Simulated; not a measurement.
# Sr2CrSbO6: exchange against strain, a fit and a prediction

One exchange coupling of Sr2CrSbO6 was computed for several values of isotropic strain. Fit a simple law to all rows but one, and predict the row left out.

Program: an electronic-structure code. Level of theory: LDA with U = 3.5 eV on Cr d; plane-wave spin-polarised DFT, collinear, default PAW files, exchange couplings from one run's states. Results are calculated unless marked as measured.

## Step 1: Starting point

The structure is cubic, space group Fm-3m (No. 225). The conventional cell has a = 7.998 Å, b = 7.998 Å, c = 7.998 Å, α = 90.00°, β = 90.00°, γ = 90.00°. Sr has 12 O at 2.83 Å nearest. Nearest to Cr lie 6 O at 2.01 Å. Nearest to Sb lie 6 O at 1.99 Å. O has 1 Sb at 1.99 Å and 1 Cr at 2.01 Å and 4 Sr at 2.83 Å nearest. Farther neighbours and most contacts between anions are not listed.

Structure file:

```cif
data_structure
_symmetry_space_group_name_H-M 'P 1'
_symmetry_Int_Tables_number 1
_cell_length_a 5.6553
_cell_length_b 5.6553
_cell_length_c 5.6553
_cell_angle_alpha 60.000
_cell_angle_beta 60.000
_cell_angle_gamma 60.000
_cell_volume 127.89
loop_
_atom_site_label
_atom_site_type_symbol
_atom_site_fract_x
_atom_site_fract_y
_atom_site_fract_z
_atom_site_occupancy
Sr1 Sr 0.25000 0.25000 0.25000 1
Sr2 Sr 0.75000 0.75000 0.75000 1
Cr3 Cr 0.00000 0.00000 0.00000 1
Sb4 Sb 0.50000 0.50000 0.50000 1
O5 O 0.74843 0.25157 0.25157 1
O6 O 0.25157 0.74843 0.74843 1
O7 O 0.25157 0.74843 0.25157 1
O8 O 0.74843 0.25157 0.74843 1
O9 O 0.25157 0.25157 0.74843 1
O10 O 0.74843 0.74843 0.25157 1
```

## Step 2: The reference run

Input file input.yaml:

```yaml
crystal:
  lattice:
    - [0.0, 3.9988962, 3.9988962]
    - [3.9988962, 0.0, 3.9988962]
    - [3.9988962, 3.9988962, 0.0]
  atoms:
    - { symbol: Sr, position: [0.25, 0.25, 0.25] }
    - { symbol: Sr, position: [0.75, 0.75, 0.75] }
    - { symbol: Cr, position: [0.0, 0.0, 0.0], spin: 2.5 }
    - { symbol: Sb, position: [0.5, 0.5, 0.5] }
    - { symbol: O, position: [0.74843302, 0.25156698, 0.25156698] }
    - { symbol: O, position: [0.25156698, 0.74843302, 0.74843302] }
    - { symbol: O, position: [0.25156698, 0.74843302, 0.25156698] }
    - { symbol: O, position: [0.74843302, 0.25156698, 0.74843302] }
    - { symbol: O, position: [0.25156698, 0.25156698, 0.74843302] }
    - { symbol: O, position: [0.74843302, 0.74843302, 0.25156698] }
magnetization:
  spin_polarized: true
kpoints:
  mp_grid: { grid: [6, 6, 6] }
  band_path:
    path:
      - [0.0, 0.0, 0.0]
      - [0.5, 0.0, 0.5]
      - [0.625, 0.25, 0.625]
      - [0.375, 0.375, 0.75]
      - [0.0, 0.0, 0.0]
      - [0.5, 0.5, 0.5]
      - [0.5, 0.25, 0.75]
    npoints: 11
hamiltonian:
  xc: lda
  hubbard:
    sites: [{ species: Cr, l: d, u_eff: 3.5, starting_ns: occupation_matrices }]
    projectors: ortho-atomic
scf:
  occupations: { method: fermi_dirac, width: 0.05 }
  lower_state_search: "off"
output:
  write_bands: true
  eigenstates:
    nscf_kmesh: { grid: [6, 6, 6] }
    top_band: c86
    exchange_couplings: { magnetic: [{ species: Cr }] }
checkpoint:
  read: ground.run
```

Started as:

```console
$ dft run input.yaml --threads 4 --pin off --max-ram 15360MiB --backend cpu --events-out ev --progress --plain --runs-dir out
```

Numbers of over 12 decimals in the logs are rounded to 6 here.

The program printed:

```text
[...]
k-point 0 ↑: bands = [... 39 lower, 8.6758, 8.6758, 9.2599, 9.2599, 9.2599, 12.3049, 13.0357, 13.0357, ... 7 higher]
  k-point 1 ↑: bands = [... 39 lower, 8.8891, 8.8891, 9.0479, 9.0479, 9.1752, 12.7520, 12.8024, 12.8024, ... 7 higher]
  k-point 2 ↑: bands = [... 39 lower, 8.7199, 8.7758, 8.9577, 9.0416, 9.0416, 12.4346, 12.4346, 13.5509, ... 7 higher]
  k-point 15 ↓: bands = [... 39 lower, 8.3465, 8.9834, 12.2624, 13.5178, 13.7397, 13.8859, 14.4760, 16.3080, ... 7 higher]
Occupation matrices written to <dir>
[key lines of the parts left out:]
SCF converged after 11 iterations
Magnetization: 3.0000 μB (44.0000 up, 41.0000 down)
Free energy (F): -19884.685980 eV
Fermi energy:    10.119342 eV
```

Run time: 73 s. Hardware: 4 threads of Arm Neoverse V2, shared host; peak memory 1.7 GiB.

The state is ferromagnetic, the couplings are taken by the formula for constrained moments, and E = −Σ J_ij e_i·e_j over ordered pairs of unit vectors. The series follows the Cr–Cr pairs at 5.66 Å that are the strongest in this run. The other runs scale the cell and the atoms with it by 1 + ε, without relaxing, and converge the same order anew.

## Step 3: The series

| strain ε (%) | J (meV) | mean-field temperature (K) | largest moment (μB) | cheapest rotation on the mesh | gap |
| --- | --- | --- | --- | --- | --- |
| -4 | -0.7484 | 22.3 | 2.34 | negative | open |
| -2 | ? | ? | ? | ? | ? |
| 0 | -0.5614 | 16.7 | 2.45 | negative | open |
| +2 | -0.5128 | 15.2 | 2.51 | negative | open |
| +4 | -0.4519 | 13.2 | 2.57 | negative | open |

The cheapest rotation is the lowest energy of a small turn of the moments; a negative one marks a state that is not the lowest by its couplings. Wanted: J at strain ε = -2 %.

## Step 4: The fit

J is a net of several terms, and no law is assured; as a first guess try a power of the distance, |J| ∝ d^(−n), a straight line of ln|J| against ln(1 + ε): ln|J| = a + b ln(1 + ε), with n = −b.

| x = ln(1 + ε) | y = ln\|J\| | x − x̄ | y − ȳ | fit |
| --- | --- | --- | --- | --- |
| -0.04082 | -0.2898 | -0.0454 | 0.293 | -0.2989 |
| 0 | -0.5773 | -0.00455 | 0.00500 | -0.5539 |
| 0.01980 | -0.6679 | 0.0153 | -0.0855 | -0.6776 |
| 0.03922 | -0.7943 | 0.0347 | -0.212 | -0.7989 |

With x̄ = 0.004550 and ȳ = -0.5823, least squares gives b = Σ(x − x̄)(y − ȳ)/Σ(x − x̄)² = -6.246 and a = ȳ − b x̄ = -0.5539. At x = -0.02020 the line gives y = -0.4277, so J = -0.652 meV.

## Step 5: Outcome

```json
{
  "J predicted by the fit": "-0.652 meV",
  "J of the withheld run": "-0.634 meV",
  "mean-field temperature of the withheld run": "18.9 K",
  "largest moment of the withheld run": "2.39 μB",
  "its cheapest rotation and gap": "negative, open"
}
```

In words: The fit predicts -0.652 meV, and the withheld run gave -0.634 meV: a miss of 2.8 %. The line holds the rows used within 3 % of J. The mean exponent is n = 6.2; between neighbouring rows it runs from 4.6 to 7.0. In 5 of the 5 runs the program gave no Tyablikov temperature (state not lowest). In every row the state is not the lowest by its own couplings, so another order may lie lower. Where the cheapest rotation is negative the state is not the lowest by its own couplings, or nearly so, and the mean-field temperature can be that of another order; the fit is made on J alone.

What this leaves open: Computed site moments are counted inside spheres whose size follows the cell. Atoms were strained with the cell and not relaxed. Temperatures are mean-field values for classical spins, which lie above the model's own transition. The cell is a computed entry of a database, at its computed volume; whether it is the phase that this substance takes at low temperature was not checked, so the results belong to this structure alone. The program's own search for lower states was off in the run that this rests on.

[Logs and program files are shortened in this print: banners, set-up blocks, solver, clock and traceback lines can be left out without a mark of their own.]

[Logs are printed without paths, hosts, clocks, repeated set-up lines and the standing remarks that a program may print on its own settings, such as how far it seeks lower states.]

[Hosts, paths, dates, database ids (printed as entryN), source tags and the programs' standing remarks are cut or masked in the printed files.]

[Where a cell is said to come from a database of computed structures, the database is the Materials Project.]
